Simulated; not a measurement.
**Glassy nearly rigid 75SiO2-25ZnO (mol %), from a frame at 1800 K (143 atoms): geometry optimisation**

How does glassy nearly rigid 75SiO2-25ZnO (mol %), from a frame at 1800 K (143 atoms) relax, and what do bonds, charges and levels look like afterwards?

Calculated with an electronic-structure code; Kohn-Sham DFT, revPBE, PAW (set soft_2), plane waves.

**1. The starting structure**

The cell holds 143 atoms: 39 Si, 13 Zn and 91 O. Cell: a = 12.772 Å, b = 12.772 Å, c = 12.772 Å, α = 90.0°, β = 90.0°, γ = 90.0°. 143 atoms (39 Si, 13 Zn, 91 O) placed at random at 2.71 g/cm³, melted at 4000 K for 10 ps at fixed volume with the Morse and Coulomb pair potential with partial charges (Pedone, Malavasi, Menziani, Cormack and Segre, J. Phys. Chem. B 110, 11780 (2006)). Snapshot at the end of a hold of 10 ps at 1800 K and fixed volume.

Limits known from the start: The starting topology of bonds comes from the classical model. Sampling is at Γ alone, for a cell whose shortest periodic width is 13 Å.

**2. Single point at the start**

A single point comes first, to see the forces before anything moves.

input.yaml

```yaml
crystal:
  lattice:
    - [12.7717, 0.0, 0.0]
    - [0.0, 12.7717, 0.0]
    - [0.0, 0.0, 12.7717]
  atoms:
    - { symbol: Si, position: [0.2731, 0.99105, 0.86372] }
    - { symbol: Si, position: [0.86308, 0.31473, 0.05079] }
    - { symbol: Si, position: [0.38924, 0.07841, 0.08113] }
    - { symbol: Si, position: [0.53052, 0.41814, 0.02064] }
    - { symbol: Si, position: [0.79096, 0.07328, 0.98851] }
    - { symbol: Si, position: [0.1296, 0.75325, 0.29716] }
    - { symbol: Si, position: [0.33588, 0.24506, 0.24016] }
    - { symbol: Si, position: [0.0467, 0.55778, 0.16584] }
    - { symbol: Si, position: [0.60962, 0.113, 0.45576] }
    - { symbol: Si, position: [0.5416, 0.24449, 0.75952] }
    - { symbol: Si, position: [0.98825, 0.11139, 0.27476] }
    - { symbol: Si, position: [0.60262, 0.33269, 0.53833] }
    - { symbol: Si, position: [0.55482, 0.79992, 0.41977] }
    - { symbol: Si, position: [0.08566, 0.53134, 0.70678] }
    - { symbol: Si, position: [0.0006, 0.12508, 0.52987] }
    - { symbol: Si, position: [0.06943, 0.37475, 0.5064] }
    - { symbol: Si, position: [0.74936, 0.38915, 0.83776] }
    - { symbol: Si, position: [0.62525, 0.83788, 0.18801] }
    - { symbol: Si, position: [0.8112, 0.38778, 0.44745] }
    - { symbol: Si, position: [0.18298, 0.21533, 0.84859] }
    - { symbol: Si, position: [0.95397, 0.74276, 0.68722] }
    - { symbol: Si, position: [0.77381, 0.02679, 0.28738] }
    - { symbol: Si, position: [0.37383, 0.11485, 0.44655] }
    - { symbol: Si, position: [0.74, 0.30114, 0.25505] }
    - { symbol: Si, position: [0.05576, 0.84549, 0.88241] }
    - { symbol: Si, position: [0.88583, 0.82584, 0.29747] }
    - { symbol: Si, position: [0.35972, 0.37781, 0.85244] }
    - { symbol: Si, position: [0.7559, 0.60419, 0.70539] }
    - { symbol: Si, position: [0.11028, 0.34889, 0.27165] }
    - { symbol: Si, position: [0.31767, 0.59802, 0.73045] }
    - { symbol: Si, position: [0.49271, 0.42013, 0.23654] }
    - { symbol: Si, position: [0.4987, 0.98858, 0.78442] }
    [... 105 atom lines left out ...]
    - { symbol: O, position: [0.32638, 0.05151, 0.97014] }
    - { symbol: O, position: [0.0703, 0.27617, 0.79068] }
    - { symbol: O, position: [0.60055, 0.83467, 0.30495] }
    - { symbol: O, position: [0.55262, 0.92942, 0.67928] }
    - { symbol: O, position: [0.3518, 0.58426, 0.61487] }
    - { symbol: O, position: [0.63478, 0.0439, 0.55297] }
kpoints:
  mp_grid: { grid: [1, 1, 1] }
hamiltonian:
  xc: revpbe
scf:
  occupations: { method: fermi_dirac, width: 0.05 }
output:
  forces: true
```

On the command line:

```bash
> dft run input.yaml --threads 4 --pin off --max-ram 8192MiB --backend cpu --events-out ev --progress --plain --runs-dir out
```

Numbers of over 12 decimals in the logs are rounded to 6 here.

The log of the run:

```text
Engine: dft, aarch64-unknown-linux-gnu
Pseudopotentials: kind: paw
Pseudopotential: Si, paw, valence charge 4, recommended cutoff 420 eV (normal), Si.paw
Pseudopotential: Zn, paw, valence charge 12, recommended cutoff 420 eV (normal), Zn.paw
Pseudopotential: O, paw, valence charge 6, recommended cutoff 420 eV (normal), O.paw
[... 5 lines on functional and potentials left out ...]
Crystal: 143 atoms, lattice volume = 2083.273 Å³
Basis set: ecut = 420 eV, 40651 PW (Γ), exchange–correlation on 180×180×180 points (8 copies of the dense FFT grid, shifted against one another)
Bands: 572, of which v1, the nominal top of the filled ones, is band 429 counted from 1 (428 counted from 0)
Symmetry: 1 space group operations
Space group: P1 (ITA 1), of the structure as read, at distance tolerance 1.3e-4 Å
k-points: 1
[... 10 lines on functional and potentials left out ...]
Initial density: superposition of atomic densities (neutral atoms: chi_scale 0, normalization atom), corrected by the library's trained network
Initial wavefunctions: pseudopotential atomic-orbital guess
Functional: x = revpbe(κ = 1.245, μ = 0.219515), c = pbe(β = 0.066725)
SCF iter   1: F=—  HF=-119909.996290 eV  |F-HF|=—  |Δ(HF+E_count)|=         —  Δρ=4.60e-3  dr2=7.01e-1  ethr=1.77e-3  ⟨swp⟩=5.0  Hψ=2456  notcnv=0  defer=126
preconditioner: auto → Resta (q_TF=auto, 2.353 Å⁻¹)  ε∞=3.6  [insulator: Δε(μ)=1.685 eV  Ē_g=14.864 eV  σ=0.050 eV  W_gap=1.00  n_scr=460 (ndim 8)  ℏωp=23.8 eV  f_vac=0.198  D(μ)=0.00/eV (n_scr^D=0)  ε∞_Penn≈3.6]
SCF iter   2: F=—  HF=-119909.881830 eV  |F-HF|=—  |Δ(HF+E_count)|=   1.14e-1  Δρ=2.32e-3  dr2=1.67e-1  ethr=8.17e-5  ⟨swp⟩=2.0  Hψ=1006  notcnv=0  defer=134
SCF iter   3: F=—  HF=-119909.861696 eV  |F-HF|=—  |Δ(HF+E_count)|=   2.01e-2  Δρ=1.06e-3  dr2=4.71e-2  ethr=1.94e-5  ⟨swp⟩=2.0  Hψ=787  notcnv=0  defer=59
automatic band count: iteration 3 solves 497 bands in place of 572: the levels show a gap, and the empty bands left out lie too high to hold charge; the band table lists the bands solved (type scf.n_extra_bands for more)
SCF iter   4: F=—  HF=-119909.854831 eV  |F-HF|=—  |Δ(HF+E_count)|=   6.86e-3  Δρ=4.83e-4  dr2=4.57e-3  ethr=5.49e-6  ⟨swp⟩=2.0  Hψ=786  notcnv=0  defer=59
SCF iter   5: F=—  HF=-119909.855087 eV  |F-HF|=—  |Δ(HF+E_count)|=   2.55e-4  Δρ=2.21e-4  dr2=1.21e-3  ethr=5.32e-7  ⟨swp⟩=2.0  Hψ=918  notcnv=0  defer=59
SCF iter   6: F=—  HF=-119909.855521 eV  |F-HF|=—  |Δ(HF+E_count)|=   4.34e-4  Δρ=9.83e-5  dr2=2.02e-4  ethr=1.41e-7  ⟨swp⟩=2.0  Hψ=749  notcnv=0  defer=59
SCF iter   7: F=—  HF=-119909.855586 eV  |F-HF|=—  |Δ(HF+E_count)|=   6.45e-5  Δρ=3.57e-5  dr2=3.07e-5  ethr=2.36e-8  ⟨swp⟩=2.0  Hψ=852  notcnv=0  defer=59
SCF iter   8: F=—  HF=-119909.855951 eV  |F-HF|=—  |Δ(HF+E_count)|=   3.66e-4  Δρ=1.53e-5  dr2=5.15e-6  ethr=3.58e-9  ⟨swp⟩=2.0  Hψ=866  notcnv=0  defer=59
SCF iter   9: F=—  HF=-119909.855956 eV  |F-HF|=—  |Δ(HF+E_count)|=   4.15e-6  Δρ=8.51e-6  dr2=1.26e-6  ethr=6.01e-10  ⟨swp⟩=2.0  Hψ=865  notcnv=0  defer=59
SCF iter  10: F=—  HF=-119909.855956 eV  |F-HF|=—  |Δ(HF+E_count)|=   3.40e-7  Δρ=2.47e-6  dr2=1.24e-7  ethr=1.47e-10  ⟨swp⟩=2.0  Hψ=815  notcnv=0  defer=59
SCF iter  11: F=-119909.855956 eV  HF=-119909.855956 eV  |F-HF|=2.05e-8  |Δ(HF+E_count)|=   1.23e-7  Δρ=1.64e-6  dr2=4.55e-8  ethr=1.17e-11  ⟨swp⟩=4.0  Hψ=1673  notcnv=0
SCF 1 converged in 11 iterations: F = -119909.855956 eV  dr2 = 4.55e-8
  greatest PAW one-centre occupation: 0.991 electrons in one spin orbital (limit 2), on the Zn atom at site 41 (counted from 0), in its partial waves of l = 2
SCF converged after 11 iterations
Free energy (F): -119909.855956 eV
Harris-Foulkes:  -119909.855956 eV  (|F-HF|=2.05e-8)
Internal energy: -119909.855953 eV  (E = F + TS)
E sigma→0 (E₀):  -119909.855954 eV
Entropy (-TS):   -0.000003 eV (-0.000 meV/atom)
Fermi energy:    4.467858 eV
--- Per-component energies (eV) ---
  E_band       = -3608.319555
  E_kinetic    = 19649.122440
  E_local      = -81373.278303  (includes V_loc(G=0)·N_el)
  E_nonlocal   = 13310.211459
  E_hartree    = 32290.118635
  E_xc         = -10708.830959
  E_vxc        = -11104.116446  (∫ρ·V_xc dr)
  E_paw        = -58516.952075  (= ΣΔE_a)
  E_vpaw       = -8670.719266  (= ΣTr[D̂ρ^β])
  E_aug_tail   = 0.224688  (compensation charges beyond the density's cutoff)
  E_ewald      = -34557.584340
  E_core_change = -2.887497  (= ΣΔE_core)
  E_smearing   = -0.000003  (= −TS)
  E_closure    = -0.000000  (closes the sum)
  Σ components = -119909.855956   (vs F -119909.855956, Δ=0.00e0)
--- Forces (eV/Å), atoms counted from 1 ---
  atom   1  Si    -0.93504319     1.61835413     2.85787642
  atom   2  Si     1.39917074     0.25330840    -9.20902178
  atom   3  Si    -8.24575180    -4.67454415     1.25265999
  atom   4  Si    -1.54310516     1.25331782    -5.22244644
  atom   5  Si     1.26190762     6.47104190    -0.67087309
  atom   6  Si     2.70971052     1.99337818    -3.74984437
  atom   7  Si    -4.99721525     1.62338753     5.75356729
  atom   8  Si     2.93221159    -1.00778565     0.25909662
  atom   9  Si    -1.13547780     0.88932767    -0.19032215
  atom  10  Si     4.37019718     0.45151607    -0.13926965
  atom  11  Si     3.76830261     0.84327255    -2.75836090
  atom  12  Si     6.28913785    -0.61327831     2.37571364
  atom  13  Si    -3.15878948     1.51823710    -2.69195986
  atom  14  Si     0.13259182    -2.55280022    -4.51144594
[...]
atom 142  O      1.39231172    -0.69330412    -3.76502451
  atom 143  O      1.59067245     0.08687720     1.70694141
  max |Σ_I F_I| component: 1.34e-4 eV/Å
```

Run time: 39 s. Hardware: 4 threads of Arm Neoverse V1, shared host; peak memory 3.1 GiB.

Read from the output:

* free energy: -119909.8560 eV
* free energy per atom: -838.5305 eV/atom
* SCF cycles: 11
* r.m.s. force component: 2.729 eV/Å
* longest force: 11.6 eV/Å
* Fermi energy: 4.468 eV

The r.m.s. force component of 2.7 eV/Å sets the starting point.

Neighbours are counted within 2.16 Å (O-Si), 2.50 Å (O-Zn).

Length of the force by element and coordination:

| element | coordination | atoms | mean length of the force (eV/Å) | spread | least | most |
| --- | --- | --- | --- | --- | --- | --- |
| O | all | 91 | 3.61 | 2.37 | 0.622 | 11.6 |
| O | 2 | 72 | 3.70 | 2.40 | 0.624 | 11.6 |
| O | 3 | 19 | 3.26 | 2.21 | 0.622 | 9.00 |
| Si | all | 39 | 5.68 | 2.23 | 1.45 | 11.5 |
| Zn | all | 13 | 1.71 | 0.826 | 0.734 | 3.40 |
| Zn | 3 | 7 | 1.80 | 1.000 | 0.734 | 3.40 |
| Zn | 4 | 6 | 1.61 | 0.540 | 0.777 | 2.27 |

**3. Relaxation**

With the cell held, the atoms are moved downhill towards a nearby minimum.

Edit input.yaml of step 2 so:

```diff
@@ -15 +15,4 @@
   forces: true
+relax:
+  f_tol: 0.05
+  max_steps: 120
```

The log of the run:

```text
[...]
Crystal: 143 atoms, lattice volume = 2083.273 Å³
Basis set: ecut = 420 eV, 40651 PW (Γ), exchange–correlation on 180×180×180 points (8 copies of the dense FFT grid, shifted against one another)
Bands: 572, of which v1, the nominal top of the filled ones, is band 429 counted from 1 (428 counted from 0)
Symmetry: 1 space group operations
[...]
k-points: 1
[...]
SCF iter   1: F=—  HF=-119909.996292 eV  |F-HF|=—  |Δ(HF+E_count)|=         —  Δρ=4.60e-3  dr2=7.01e-1  ethr=1.77e-3  ⟨swp⟩=5.0  Hψ=2456  notcnv=0  defer=126
[...]
SCF iter   7: F=-119909.855942 eV  HF=-119909.855924 eV  |F-HF|=1.80e-5  |Δ(HF+E_count)|=   6.57e-5  Δρ=3.61e-5  dr2=3.08e-5  ethr=7.28e-9  ⟨swp⟩=2.0  Hψ=1857  notcnv=0
SCF 1 converged in 7 iterations: F = -119909.855942 eV  dr2 = 3.08e-5
[...]
relax step   1: F+E_penalty+E_count = -119909.85594217 eV  Δ(F+E_penalty+E_count) = +0.000e0 eV  max|allowed force component| = 9.209e0 eV/Å  Δτ_max = 0.0000 Å  (7 SCF iters, dr2 threshold 6.25e-5 eV, accepted)
[...]
relax step   2: F+E_penalty+E_count = -119933.02881854 eV  Δ(F+E_penalty+E_count) = -2.317e1 eV  max|allowed force component| = 5.700e0 eV/Å  Δτ_max = 0.1981 Å  (8 SCF iters, dr2 threshold 1.00e-4 eV, accepted)
[...]
relax step   3: F+E_penalty+E_count = -119947.64467265 eV  Δ(F+E_penalty+E_count) = -1.462e1 eV  max|allowed force component| = 1.755e0 eV/Å  Δτ_max = 0.1947 Å  (8 SCF iters, dr2 threshold 1.00e-4 eV, accepted)
relax step   4: F+E_penalty+E_count = -119950.92240431 eV  Δ(F+E_penalty+E_count) = -3.278e0 eV  max|allowed force component| = 9.765e-1 eV/Å  Δτ_max = 0.1904 Å  (8 SCF iters, dr2 threshold 1.00e-4 eV, accepted)
relax step   5: F+E_penalty+E_count = -119952.50953993 eV  Δ(F+E_penalty+E_count) = -1.587e0 eV  max|allowed force component| = 5.886e-1 eV/Å  Δτ_max = 0.1914 Å  (8 SCF iters, dr2 threshold 9.04e-5 eV, accepted)
relax step   6: F+E_penalty+E_count = -119953.36711232 eV  Δ(F+E_penalty+E_count) = -8.576e-1 eV  max|allowed force component| = 4.325e-1 eV/Å  Δτ_max = 0.1945 Å  (8 SCF iters, dr2 threshold 1.00e-4 eV, accepted)
relax step   7: F+E_penalty+E_count = -119953.86002851 eV  Δ(F+E_penalty+E_count) = -4.929e-1 eV  max|allowed force component| = 4.171e-1 eV/Å  Δτ_max = 0.1944 Å  (8 SCF iters, dr2 threshold 6.80e-5 eV, accepted)
relax step   8: F+E_penalty+E_count = -119954.24464580 eV  Δ(F+E_penalty+E_count) = -3.846e-1 eV  max|allowed force component| = 4.750e-1 eV/Å  Δτ_max = 0.2000 Å  (8 SCF iters, dr2 threshold 9.39e-5 eV, accepted)
relax step   9: F+E_penalty+E_count = -119954.51050573 eV  Δ(F+E_penalty+E_count) = -2.659e-1 eV  max|allowed force component| = 4.821e-1 eV/Å  Δτ_max = 0.1915 Å  (8 SCF iters, dr2 threshold 1.00e-4 eV, accepted)
relax step  10: F+E_penalty+E_count = -119954.66880022 eV  Δ(F+E_penalty+E_count) = -1.583e-1 eV  max|allowed force component| = 6.082e-1 eV/Å  Δτ_max = 0.1920 Å  (7 SCF iters, dr2 threshold 1.00e-4 eV, accepted)
relax step  11: F+E_penalty+E_count = -119954.87874397 eV  Δ(F+E_penalty+E_count) = -2.099e-1 eV  max|allowed force component| = 4.485e-1 eV/Å  Δτ_max = 0.2000 Å  (7 SCF iters, dr2 threshold 1.00e-4 eV, accepted)
relax step  12: F+E_penalty+E_count = -119955.10598369 eV  Δ(F+E_penalty+E_count) = -2.272e-1 eV  max|allowed force component| = 3.703e-1 eV/Å  Δτ_max = 0.1902 Å  (7 SCF iters, dr2 threshold 1.00e-4 eV, accepted)
relax step  13: F+E_penalty+E_count = -119955.26157207 eV  Δ(F+E_penalty+E_count) = -1.556e-1 eV  max|allowed force component| = 5.061e-1 eV/Å  Δτ_max = 0.1950 Å  (7 SCF iters, dr2 threshold 7.46e-5 eV, accepted)
relax step  14: F+E_penalty+E_count = -119955.34032083 eV  Δ(F+E_penalty+E_count) = -7.875e-2 eV  max|allowed force component| = 1.127e0 eV/Å  Δτ_max = 0.1953 Å  (7 SCF iters, dr2 threshold 1.00e-4 eV, accepted)
relax step  15: F+E_penalty+E_count = -119955.51650668 eV  Δ(F+E_penalty+E_count) = -1.762e-1 eV  max|allowed force component| = 3.059e-1 eV/Å  Δτ_max = 0.2000 Å  (8 SCF iters, dr2 threshold 1.00e-4 eV, accepted)
relax step  16: F+E_penalty+E_count = -119955.59754675 eV  Δ(F+E_penalty+E_count) = -8.104e-2 eV  max|allowed force component| = 2.280e-1 eV/Å  Δτ_max = 0.2000 Å  (8 SCF iters, dr2 threshold 6.89e-6 eV, accepted)
relax step  17: F+E_penalty+E_count = -119955.67959329 eV  Δ(F+E_penalty+E_count) = -8.205e-2 eV  max|allowed force component| = 2.311e-1 eV/Å  Δτ_max = 0.1949 Å  (8 SCF iters, dr2 threshold 3.83e-6 eV, accepted)
relax step  18: F+E_penalty+E_count = -119955.77671010 eV  Δ(F+E_penalty+E_count) = -9.712e-2 eV  max|allowed force component| = 4.632e-1 eV/Å  Δτ_max = 0.1996 Å  (7 SCF iters, dr2 threshold 2.97e-5 eV, accepted)
relax step  19: F+E_penalty+E_count = -119955.88933333 eV  Δ(F+E_penalty+E_count) = -1.126e-1 eV  max|allowed force component| = 5.552e-1 eV/Å  Δτ_max = 0.1950 Å  (7 SCF iters, dr2 threshold 1.00e-4 eV, accepted)
relax step  20: F+E_penalty+E_count = -119955.98348050 eV  Δ(F+E_penalty+E_count) = -9.415e-2 eV  max|allowed force component| = 2.232e-1 eV/Å  Δτ_max = 0.2000 Å  (7 SCF iters, dr2 threshold 1.00e-4 eV, accepted)
relax step  21: F+E_penalty+E_count = -119955.99134608 eV  Δ(F+E_penalty+E_count) = -7.866e-3 eV  max|allowed force component| = 4.441e-1 eV/Å  Δτ_max = 0.1786 Å  (7 SCF iters, dr2 threshold 8.05e-6 eV, accepted)
relax step  22: F+E_penalty+E_count = -119955.98980643 eV  Δ(F+E_penalty+E_count) = +1.540e-3 eV  max|allowed force component| = 2.208e-1 eV/Å  Δτ_max = 0.2000 Å  (7 SCF iters, dr2 threshold 3.19e-5 eV, rejected (line search))
relax step  23: F+E_penalty+E_count = -119956.03354568 eV  Δ(F+E_penalty+E_count) = -4.220e-2 eV  max|allowed force component| = 1.520e-1 eV/Å  Δτ_max = 0.0987 Å  (10 SCF iters, accepted)
relax step  24: F+E_penalty+E_count = -119956.03647194 eV  Δ(F+E_penalty+E_count) = -2.926e-3 eV  max|allowed force component| = 1.227e-1 eV/Å  Δτ_max = 0.1000 Å  (8 SCF iters, dr2 threshold 2.70e-6 eV, accepted)
[...]
relax step  25: F+E_penalty+E_count = -119956.04304148 eV  Δ(F+E_penalty+E_count) = -6.570e-3 eV  max|allowed force component| = 4.300e-2 eV/Å  Δτ_max = 0.0429 Å  (9 SCF iters, accepted)
SCF converged after 9 iterations
Free energy (F): -119956.043041 eV
[...]
Internal energy: -119956.043041 eV  (E = F + TS)
E sigma→0 (E₀):  -119956.043041 eV
Fermi energy:    4.266149 eV
[...]
--- Forces (eV/Å), atoms counted from 1 ---
  atom   1  Si     0.00601374     0.01565212     0.00554667
  atom   2  Si    -0.00041520     0.00497826    -0.00058281
  atom   3  Si    -0.00088282     0.01490391     0.01552471
  atom   4  Si     0.00051223     0.00399878    -0.00263414
  atom   5  Si    -0.00536086    -0.01257203    -0.00475769
  atom   6  Si    -0.01559029     0.00905088     0.01021075
  atom   7  Si    -0.01121679     0.00291991    -0.00541391
  atom   8  Si    -0.00079246     0.00206132     0.00614616
  atom   9  Si    -0.00405192    -0.00205552    -0.00700993
  atom  10  Si     0.00201758     0.01063824     0.00776372
  atom  11  Si     0.00231929     0.00712751    -0.01328182
  atom  12  Si    -0.00301188     0.00228919    -0.00450392
  atom  13  Si     0.00039736     0.00091212     0.01025090
  atom  14  Si     0.01530111    -0.00145322    -0.00129074
[...]
atom 142  O      0.00312570    -0.00753219    -0.01183892
  atom 143  O     -0.00313271     0.00115596     0.00700705
  max |Σ_I F_I| component: 8.19e-5 eV/Å
--- Relaxed structure (25 steps of the walk, 24 accepted, 0 SCFs on fresh bases) ---
  F+E_penalty+E_count = -119956.04304148 eV   max|allowed force component| = 4.300e-2 eV/Å
  atoms:
    - { symbol: Si, position: [0.261417, 1.015343, 0.873436] }
    - { symbol: Si, position: [0.840896, 0.338657, 0.017758] }
    - { symbol: Si, position: [0.375886, 0.067969, 0.098534] }
    - { symbol: Si, position: [0.497731, 0.417113, -0.00790638] }
[...]
- { symbol: O, position: [0.615248, 0.047370, 0.557916] }
```

It took 13 min on 4 threads; peak memory 3.2 GiB; 52 min of CPU time.

Step by step (22 of 25):

| step | energy less that of the first step (eV) | largest force component (eV/Å) |
| --- | --- | --- |
| 1 | 0.0000 | 9.2091 |
| 2 | -23.1729 | 5.6997 |
| 3 | -37.7887 | 1.7547 |
| 4 | -41.0665 | 0.9765 |
| 6 | -43.5112 | 0.4325 |
| 7 | -44.0041 | 0.4171 |
| 8 | -44.3887 | 0.4750 |
| 9 | -44.6546 | 0.4821 |
| 10 | -44.8129 | 0.6082 |
| 11 | -45.0228 | 0.4485 |
| 12 | -45.2500 | 0.3703 |
| 14 | -45.4844 | 1.1273 |
| 15 | -45.6606 | 0.3059 |
| 16 | -45.7416 | 0.2280 |
| 17 | -45.8237 | 0.2311 |
| 18 | -45.9208 | 0.4632 |
| 19 | -46.0334 | 0.5552 |
| 20 | -46.1275 | 0.2232 |
| 22 | -46.1339 | 0.2208 |
| 23 | -46.1776 | 0.1520 |
| 24 | -46.1805 | 0.1227 |
| 25 | -46.1871 | 0.0430 |

Relaxation step 22 was tried and not accepted.

The atoms that moved most (Å):

| atom | dx | dy | dz | length |
| --- | --- | --- | --- | --- |
| Zn47 | -1.169 | 0.549 | 1.026 | 1.649 |
| Zn43 | 0.229 | 0.244 | 1.248 | 1.292 |
| Zn41 | 0.516 | 0.545 | 0.920 | 1.188 |
| Zn46 | 0.166 | -1.080 | -0.263 | 1.124 |
| O115 | 0.512 | 0.812 | 0.503 | 1.084 |
| O80 | 0.537 | -0.437 | -0.830 | 1.081 |
| O78 | 0.320 | -0.174 | 0.982 | 1.047 |
| O65 | 0.379 | 0.859 | -0.400 | 1.021 |

The relaxation changed the energy by -323 meV/atom, and atoms moved by 0.52 Å r.m.s., 1.6 Å at most.

[end of part 1 of 2]

[Logs are printed without paths, hosts, clocks, repeated set-up lines and the standing remarks that a program may print on its own settings, such as how far it seeks lower states.]

[Hosts, paths, dates, database ids (printed as entryN), source tags and the programs' standing remarks are cut or masked in the printed files.]
